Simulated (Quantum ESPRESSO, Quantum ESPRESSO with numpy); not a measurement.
# AgI (Iodargyrite): deformation potentials from strained cells, part 2 of 2

Aim: how do the band edges of AgI (Iodargyrite) move and split under small strains?

Quantum ESPRESSO 7.5; DFT PBEsol, scalar-relativistic, plane waves, PseudoDojo norm-conserving pseudopotentials.

So far. Step 2 (Ground state): At this level the gap is 1.24 eV on the k-mesh of the self-consistent run, which can miss the band edges. Step 3 (Effective masses): The refined gap is 1.237 eV, within a few meV of the value on the ground-state mesh. Spin–orbit coupling is left out, and with these heavy atoms it can move the edges and change the masses.

The database entry behind the starting cell is an old determination (1935), so it need not match the best structure at ambient conditions.

**9. Strained cell: along x, +1 %**

bands.in

```
&control
  verbosity = 'high'
   calculation = 'bands'
   prefix = 'x'
   outdir = './tmp'
   pseudo_dir = './pseudo'
/
&system
  nbnd = 34
   ibrav = 0
   nat = 4
   ntyp = 2
   ecutwfc = 82.0
   occupations = 'fixed'
/
&electrons
  diago_full_acc = .true.
  diago_thr_init = 1.0d-9
   conv_thr = 1.0d-10
   mixing_beta = 0.7
   electron_maxstep = 100
/
ATOMIC_SPECIES
 Ag    107.8682  Ag.upf
 I     126.9045  I.upf
CELL_PARAMETERS angstrom
     4.635900000    0.000000000    0.000000000
    -2.317950000    3.975057000    0.000000000
     0.000000000    0.000000000    7.520000000
ATOMIC_POSITIONS crystal
 Ag     0.667398484   0.334795968   0.627132620
 Ag     0.332601516   0.665204032   0.127132620
 I      0.667662894   0.335324787   0.002867380
 I      0.332337106   0.664675213   0.502867380
K_POINTS crystal
 2
   0.000000000  0.000000000  0.000000000 1
   0.000000000  0.000000000  0.000000000 1
```

On the command line:

```sh
OMP_NUM_THREADS=1 mpirun -n 4 pw.x -nk 4 -in bands.in > bands.out
```

Output:

```text
[banner, memory and clock lines left out]
Program PWSCF v.7.5

     Atomic positions and unit cell read from directory:
     ./tmp/x.save/

     Message from routine setup:
     using ibrav=0 with symmetry is DISCOURAGED, use correct ibrav instead

     Message from routine divide_et_impera:
     suboptimal parallelization: some nodes have no k-points

     G-vector sticks info

     bravais-lattice index     =            0
     lattice parameter (alat)  =       8.7606  a.u.
     unit-cell volume          =     935.1728 (a.u.)^3
     number of atoms/cell      =            4
[...]
End of band structure calculation

          k = 0.0000 0.0000 0.0000 ( 11725 PWs)   bands (ev):

   -85.1142 -85.1142 -48.6506 -48.6505 -48.6505 -48.6504 -48.6498 -48.6497
    -7.4530  -7.1655   1.1997   1.2129   1.2148   1.2386   1.3355   1.3481
     2.2813   2.2889   2.3809   2.3841   2.4808   4.6260   4.6624   5.2827
[...]
11.9869  12.5623

          k = 0.0000 0.0000 0.0000 ( 11725 PWs)   bands (ev):

[...]
2.2813   2.2889   2.3809   2.3841   2.4808   4.6260   4.6624   5.2827
     5.3426   5.3566   6.5818   7.8677  11.0229  11.0895  11.2403  11.9515
    11.9869  12.5623

     XML data file, pseudopotentials, collected wavefunctions
```

Elapsed: 3 s, on 4 MPI ranks of Intel Xeon 6975P-C (Granite Rapids), shared host; peak memory 0.19 GiB.

From the highest filled level of the list; bands 1 to 26 are filled. Levels at the listed points:

```csv
k1,k2,k3,band 24 (eV),band 25 (eV),band 26 (eV),band 27 (eV),band 28 (eV),band 29 (eV)
0,0,0,-0.0739,-0.014,0,1.225,2.511,5.666
0,0,0,-0.0739,-0.014,0,1.225,2.511,5.666
```

**10. Ground state of the strained cell: along x, -1 %**

The same strain reversed: the difference of the two runs gives the linear term.

The cell differs from the one that the last finished run ended in (a 4.636 → 4.544 Å, b 4.602 → 4.579 Å, γ 120.2 → 119.8°).

relax.in

```
&control
   calculation = 'relax'
   prefix = 'x'
   outdir = './tmp'
   pseudo_dir = './pseudo'
   tprnfor = .true.
   tstress = .true.
   forc_conv_thr = 1.5d-04
   etot_conv_thr = 1.0d-06
   nstep = 40
/
&system
   ibrav = 0
   nat = 4
   ntyp = 2
   ecutwfc = 82.0
   occupations = 'fixed'
   nbnd = 28
/
&electrons
   conv_thr = 1.0d-10
   mixing_beta = 0.7
   electron_maxstep = 100
/
&ions
/
ATOMIC_SPECIES
 Ag    107.8682  Ag.upf
 I     126.9045  I.upf
CELL_PARAMETERS angstrom
     4.544100000    0.000000000    0.000000000
    -2.272050000    3.975057000    0.000000000
     0.000000000    0.000000000    7.520000000
ATOMIC_POSITIONS crystal
 Ag     0.666667000   0.333333000   0.630000000
 Ag     0.333333000   0.666667000   0.130000000
 I      0.666667000   0.333333000   0.000000000
 I      0.333333000   0.666667000   0.500000000
K_POINTS automatic
 6 6 4 0 0 0
```

On the command line:

```sh
OMP_NUM_THREADS=1 mpirun -n 4 pw.x -nk 4 -in relax.in > relax.out
```

Output:

```text
[banner, memory and clock lines left out]
Program PWSCF v.7.5

     Message from routine setup:
     using ibrav=0 with symmetry is DISCOURAGED, use correct ibrav instead

     G-vector sticks info

     bravais-lattice index     =            0
     lattice parameter (alat)  =       8.5871  a.u.
     unit-cell volume          =     916.6545 (a.u.)^3
     number of atoms/cell      =            4
     number of atomic types    =            2
     number of electrons       =        52.00
[...]
bfgs converged in   7 scf cycles and   6 bfgs steps
     (criteria: energy <  1.0E-06 Ry, force <  1.5E-04 Ry/Bohr)

     End of BFGS Geometry Optimization

     Final energy             =    -671.4512745536 Ry

     File ./tmp/x.bfgs deleted, as requested
Begin final coordinates

ATOMIC_POSITIONS (crystal)
[...]
I                0.6656429550        0.3312849099        0.0014890131
I                0.3343570450        0.6687150901        0.5014890131
End final coordinates

     XML data file, charge density, pseudopotentials, collected wavefunctions
[key lines of the parts left out:]
!    total energy              =    -671.45127455 Ry
convergence has been achieved in   4 iterations
```

Elapsed: 2.7 min, on 4 MPI ranks; peak memory 0.2 GiB.

Relaxation path:

```csv
step,energy less that of the first step (eV),largest force (eV/Å)
1,0.0000,0.0694
2,-0.0004,0.0622
3,-0.0007,0.0543
4,-0.0011,0.0425
5,-0.0016,0.0249
6,-0.0018,0.0014
7,-0.0018,0.0013
```

The atoms that moved most (Å):

```csv
atom,dx,dy,dz,length
I3,0.000,-0.008,0.011,0.014
I4,0.000,0.008,0.011,0.014
Ag2,0.000,0.006,-0.011,0.013
Ag1,0.000,-0.006,-0.011,0.013
```

The relaxation ends 0.4 meV an atom lower, with a largest force of 0.0013 eV/Å.

**11. Strained cell: along x, -1 %**

Changes to bands.in since step 9:

```diff
@@ -26,10 +26,10 @@
 CELL_PARAMETERS angstrom
-     4.635900000    0.000000000    0.000000000
-    -2.317950000    3.975057000    0.000000000
+     4.544100000    0.000000000    0.000000000
+    -2.272050000    3.975057000    0.000000000
      0.000000000    0.000000000    7.520000000
 ATOMIC_POSITIONS crystal
- Ag     0.667398484   0.334795968   0.627132620
- Ag     0.332601516   0.665204032   0.127132620
- I      0.667662894   0.335324787   0.002867380
- I      0.332337106   0.664675213   0.502867380
+ Ag     0.665878877   0.331756754   0.628510987
+ Ag     0.334121123   0.668243246   0.128510987
+ I      0.665642955   0.331284910   0.001489013
+ I      0.334357045   0.668715090   0.501489013
 K_POINTS crystal
```

On the command line:

```sh
OMP_NUM_THREADS=1 mpirun -n 4 pw.x -nk 4 -in bands.in > bands.out
```

Output:

```text
[banner, memory and clock lines left out]
Program PWSCF v.7.5

     Atomic positions and unit cell read from directory:
     ./tmp/x.save/

     Message from routine setup:
     using ibrav=0 with symmetry is DISCOURAGED, use correct ibrav instead

     Message from routine divide_et_impera:
     suboptimal parallelization: some nodes have no k-points

     G-vector sticks info

     bravais-lattice index     =            0
     lattice parameter (alat)  =       8.5871  a.u.
     unit-cell volume          =     916.6545 (a.u.)^3
     number of atoms/cell      =            4
[...]
End of band structure calculation

          k = 0.0000 0.0000 0.0000 ( 11517 PWs)   bands (ev):

   -84.9233 -84.9232 -48.4607 -48.4604 -48.4591 -48.4590 -48.4586 -48.4586
    -7.2924  -6.9945   1.3438   1.3571   1.3624   1.3778   1.5077   1.5222
     2.4643   2.4728   2.5642   2.5679   2.6604   4.8713   4.9110   5.5502
[...]
12.2709  12.8271

          k = 0.0000 0.0000 0.0000 ( 11517 PWs)   bands (ev):

[...]
2.4643   2.4728   2.5642   2.5679   2.6604   4.8713   4.9110   5.5502
     5.6182   5.6322   6.8488   8.1858  11.2984  11.3672  11.4008  12.2343
    12.2709  12.8271

     XML data file, pseudopotentials, collected wavefunctions
```

Elapsed: 2.8 s, on 4 MPI ranks; peak memory 0.19 GiB; 11 s of CPU time.

From the highest filled level of the list; bands 1 to 26 are filled. Levels at the listed points:

```csv
k1,k2,k3,band 24 (eV),band 25 (eV),band 26 (eV),band 27 (eV),band 28 (eV),band 29 (eV)
0,0,0,-0.082,-0.0139,0,1.217,2.554,5.666
0,0,0,-0.082,-0.0139,0,1.217,2.554,5.666
```

**12. Ground state of the strained cell: along z, +1 %**

A stretch along z gives the potentials and stresses for that axis.

The cell differs from the one that the last finished run ended in (a 4.544 → 4.590 Å, b 4.579 → 4.590 Å, c 7.520 → 7.595 Å, γ 119.8 → 120.0°).

Changes to relax.in since step 10:

```diff
@@ -30,5 +30,5 @@
 CELL_PARAMETERS angstrom
-     4.544100000    0.000000000    0.000000000
-    -2.272050000    3.975057000    0.000000000
-     0.000000000    0.000000000    7.520000000
+     4.590000000    0.000000000    0.000000000
+    -2.295000000    3.975057000    0.000000000
+     0.000000000    0.000000000    7.595200000
 ATOMIC_POSITIONS crystal
```

On the command line:

```sh
OMP_NUM_THREADS=1 mpirun -n 4 pw.x -nk 4 -in relax.in > relax.out
```

Output:

```text
[banner, memory and clock lines left out]
Program PWSCF v.7.5

     Message from routine setup:
     using ibrav=0 with symmetry is DISCOURAGED, use correct ibrav instead

     G-vector sticks info

     bravais-lattice index     =            0
     lattice parameter (alat)  =       8.6738  a.u.
     unit-cell volume          =     935.1728 (a.u.)^3
     number of atoms/cell      =            4
     number of atomic types    =            2
     number of electrons       =        52.00
[...]
bfgs converged in   7 scf cycles and   6 bfgs steps
     (criteria: energy <  1.0E-06 Ry, force <  1.5E-04 Ry/Bohr)

     End of BFGS Geometry Optimization

     Final energy             =    -671.4505017688 Ry

     File ./tmp/x.bfgs deleted, as requested
Begin final coordinates

ATOMIC_POSITIONS (crystal)
[...]
I                0.6666670000        0.3333330000        0.0009479689
I                0.3333330000        0.6666670000        0.5009479689
End final coordinates

     XML data file, charge density, pseudopotentials, collected wavefunctions
[key lines of the parts left out:]
!    total energy              =    -671.45050177 Ry
convergence has been achieved in   5 iterations
```

The job ended after 97 s (4 MPI ranks; peak memory 0.19 GiB).

**13. Strained cell: along z, +1 %**

bands.in

```
&control
  verbosity = 'high'
   calculation = 'bands'
   prefix = 'x'
   outdir = './tmp'
   pseudo_dir = './pseudo'
/
&system
  nbnd = 34
   ibrav = 0
   nat = 4
   ntyp = 2
   ecutwfc = 82.0
   occupations = 'fixed'
/
&electrons
  diago_full_acc = .true.
  diago_thr_init = 1.0d-9
   conv_thr = 1.0d-10
   mixing_beta = 0.7
   electron_maxstep = 100
/
ATOMIC_SPECIES
 Ag    107.8682  Ag.upf
 I     126.9045  I.upf
CELL_PARAMETERS angstrom
     4.590000000    0.000000000    0.000000000
    -2.295000000    3.975057000    0.000000000
     0.000000000    0.000000000    7.595200000
ATOMIC_POSITIONS crystal
 Ag     0.666667000   0.333333000   0.629052031
 Ag     0.333333000   0.666667000   0.129052031
 I      0.666667000   0.333333000   0.000947969
 I      0.333333000   0.666667000   0.500947969
K_POINTS crystal
 2
   0.000000000  0.000000000  0.000000000 1
   0.000000000  0.000000000  0.000000000 1
```

On the command line:

```sh
OMP_NUM_THREADS=1 mpirun -n 4 pw.x -nk 4 -in bands.in > bands.out
```

Output:

```text
[banner, memory and clock lines left out]
Program PWSCF v.7.5

     Atomic positions and unit cell read from directory:
     ./tmp/x.save/

     Message from routine setup:
     using ibrav=0 with symmetry is DISCOURAGED, use correct ibrav instead

     Message from routine divide_et_impera:
     suboptimal parallelization: some nodes have no k-points

     G-vector sticks info

     bravais-lattice index     =            0
     lattice parameter (alat)  =       8.6738  a.u.
     unit-cell volume          =     935.1728 (a.u.)^3
     number of atoms/cell      =            4
[...]
End of band structure calculation

          k = 0.0000 0.0000 0.0000 ( 11729 PWs)   bands (ev):

   -85.1142 -85.1142 -48.6516 -48.6513 -48.6497 -48.6497 -48.6497 -48.6497
    -7.4525  -7.1741   1.1853   1.2122   1.2193   1.2194   1.3645   1.3645
     2.2872   2.2872   2.3779   2.3779   2.4629   4.6508   4.6509   5.2783
[...]
12.0059  12.4793

          k = 0.0000 0.0000 0.0000 ( 11729 PWs)   bands (ev):

[...]
2.2872   2.2872   2.3779   2.3779   2.4629   4.6508   4.6509   5.2783
     5.3551   5.3551   6.5758   7.9542  11.1102  11.1103  11.1259  12.0059
    12.0059  12.4793

     XML data file, pseudopotentials, collected wavefunctions
```

Elapsed: 3 s, on 4 MPI ranks; peak memory 0.19 GiB; 11 s of CPU time.

From the highest filled level of the list; bands 1 to 26 are filled. Levels at the listed points:

```csv
k1,k2,k3,band 24 (eV),band 25 (eV),band 26 (eV),band 27 (eV),band 28 (eV),band 29 (eV)
0,0,0,-0.0768,0,0,1.221,2.599,5.755
0,0,0,-0.0768,0,0,1.221,2.599,5.755
```

**14. Ground state of the strained cell: along z, -1 %**

The same strain reversed: the difference of the two runs gives the linear term.

The cell differs from the one that the last finished run ended in (c 7.595 → 7.445 Å).

Changes to relax.in since step 12:

```diff
@@ -32,3 +32,3 @@
     -2.295000000    3.975057000    0.000000000
-     0.000000000    0.000000000    7.595200000
+     0.000000000    0.000000000    7.444800000
 ATOMIC_POSITIONS crystal
```

On the command line:

```sh
OMP_NUM_THREADS=1 mpirun -n 4 pw.x -nk 4 -in relax.in > relax.out
```

Output:

```text
[banner, memory and clock lines left out]
Program PWSCF v.7.5

     Message from routine setup:
     using ibrav=0 with symmetry is DISCOURAGED, use correct ibrav instead

     G-vector sticks info

     bravais-lattice index     =            0
     lattice parameter (alat)  =       8.6738  a.u.
     unit-cell volume          =     916.6545 (a.u.)^3
     number of atoms/cell      =            4
     number of atomic types    =            2
     number of electrons       =        52.00
[...]
bfgs converged in   7 scf cycles and   6 bfgs steps
     (criteria: energy <  1.0E-06 Ry, force <  1.5E-04 Ry/Bohr)

     End of BFGS Geometry Optimization

     Final energy             =    -671.4513012927 Ry

     File ./tmp/x.bfgs deleted, as requested
Begin final coordinates

ATOMIC_POSITIONS (crystal)
[...]
I                0.6666670000        0.3333330000        0.0035252512
I                0.3333330000        0.6666670000        0.5035252512
End final coordinates

     XML data file, charge density, pseudopotentials, collected wavefunctions
[key lines of the parts left out:]
!    total energy              =    -671.45130129 Ry
convergence has been achieved in   5 iterations
```

Wall time 1.7 min (4 MPI ranks); peak memory 0.19 GiB; 7 min of CPU time.

The relaxation ends 1.8 meV an atom lower, with a largest force of 1.6e-4 eV/Å.

**15. Strained cell: along z, -1 %**

Changes to bands.in since step 13:

```diff
@@ -28,8 +28,8 @@
     -2.295000000    3.975057000    0.000000000
-     0.000000000    0.000000000    7.595200000
+     0.000000000    0.000000000    7.444800000
 ATOMIC_POSITIONS crystal
- Ag     0.666667000   0.333333000   0.629052031
- Ag     0.333333000   0.666667000   0.129052031
- I      0.666667000   0.333333000   0.000947969
- I      0.333333000   0.666667000   0.500947969
+ Ag     0.666667000   0.333333000   0.626474749
+ Ag     0.333333000   0.666667000   0.126474749
+ I      0.666667000   0.333333000   0.003525251
+ I      0.333333000   0.666667000   0.503525251
 K_POINTS crystal
```

On the command line:

```sh
OMP_NUM_THREADS=1 mpirun -n 4 pw.x -nk 4 -in bands.in > bands.out
```

Output:

```text
[banner, memory and clock lines left out]
Program PWSCF v.7.5

     Atomic positions and unit cell read from directory:
     ./tmp/x.save/

     Message from routine setup:
     using ibrav=0 with symmetry is DISCOURAGED, use correct ibrav instead

     Message from routine divide_et_impera:
     suboptimal parallelization: some nodes have no k-points

     G-vector sticks info

     bravais-lattice index     =            0
     lattice parameter (alat)  =       8.6738  a.u.
     unit-cell volume          =     916.6545 (a.u.)^3
     number of atoms/cell      =            4
[...]
End of band structure calculation

          k = 0.0000 0.0000 0.0000 ( 11549 PWs)   bands (ev):

   -84.9232 -84.9231 -48.4596 -48.4596 -48.4596 -48.4596 -48.4589 -48.4585
    -7.2928  -6.9852   1.3553   1.3554   1.3753   1.3883   1.4893   1.4893
     2.4665   2.4665   2.5713   2.5714   2.6804   4.8868   4.8868   5.5510
[...]
12.2140  12.9102

          k = 0.0000 0.0000 0.0000 ( 11549 PWs)   bands (ev):

[...]
2.4665   2.4665   2.5713   2.5714   2.6804   4.8868   4.8868   5.5510
     5.6206   5.6206   6.8551   8.0963  11.2757  11.2757  11.5223  12.2139
    12.2140  12.9102

     XML data file, pseudopotentials, collected wavefunctions
```

Run time: 3 s. Hardware: 4 MPI ranks; peak memory 0.19 GiB; 11 s of CPU time.

From the highest filled level of the list; bands 1 to 26 are filled. Levels at the listed points:

```csv
k1,k2,k3,band 24 (eV),band 25 (eV),band 26 (eV),band 27 (eV),band 28 (eV),band 29 (eV)
0,0,0,-0.0696,0,0,1.234,2.476,5.655
0,0,0,-0.0696,0,0,1.234,2.476,5.655
```

**16. Deformation potentials**

Levels of different cells share no zero. Differences between bands need none; single edges are taken against the potential at the nuclei and a deep semicore band.

This step: DFT PBEsol, scalar-relativistic, plane waves, PseudoDojo norm-conserving pseudopotentials (Quantum ESPRESSO with numpy post-processing).

Numbers from this step:

- modulus for uniform scaling (Voigt): 30.8 GPa
- conduction volume potential: -4.009 eV, from the deepest semicore band
- valence volume potential: -4.068 eV, from the deepest semicore band
- longitudinal constants: 40, 40, 45.4 GPa, along x, y and z of the run's Cartesian frame, ions relaxed
- bulk modulus: 30.8 GPa
- volume deformation potential of the gap: 0.059 eV, dE_gap/dlnV
- pressure coefficient of the gap: -1.9 meV/GPa

Central differences at +-0.01; hydro per unit volume strain; mean over a degenerate set; potential at the nuclei: smooth potential under a Gaussian of 0.2 Å, mean over atoms; neither reference gives absolute potentials; axial rows are left out, since a level close to the edge can cross it under strain. Deformation, by row:

```csv
strain,band,point,kx (Å⁻¹),ky (Å⁻¹),kz (Å⁻¹),"dE/d(strain), from the electrostatic potential at the nuclei (eV)",the same from the deepest semicore band (eV),lowest branch less the mean (eV),highest branch less the mean (eV)
hydro,conduction,Γ,0,0,0,-3.691,-4.009,-,-
hydro,valence,Γ,0,0,0,-3.749,-4.068,0,0
```

One per cent more volume, by uniform scaling, moves the gap of 1.24 eV by +1 meV.

**17. Outcome**

| Property | Result |
| --- | --- |
| modulus for uniform scaling (Voigt) | 30.8 GPa |
| conduction volume potential | -4.009 eV, from the deepest semicore band |
| valence volume potential | -4.068 eV, from the deepest semicore band |
| longitudinal constants | 40, 40, 45.4 GPa, along x, y and z of the run's Cartesian frame, ions relaxed |
| bulk modulus | 30.8 GPa |
| volume deformation potential of the gap | 0.059 eV, dE_gap/dlnV |
| pressure coefficient of the gap | -1.9 meV/GPa |

In words: The gap changes by 0.06 eV per unit of uniform volume strain, and by -2 meV per GPa of hydrostatic pressure. The gap hardly moves with uniform scaling of the cell. Differences between bands need no reference. Shifts of a single edge depend on the reference, and neither one used here is absolute. Spin–orbit coupling is left out, which can shift and split bands of the heavier elements.

[Launcher and loader lines and one remark on files are left out of these logs.]

[Logs are printed without paths, hosts, clocks, repeated set-up lines and the standing remarks that a program may print on its own settings, such as how far it seeks lower states.]

[Hosts, paths, dates, database ids (printed as entryN), source tags and the programs' standing remarks are cut or masked in the printed files.]
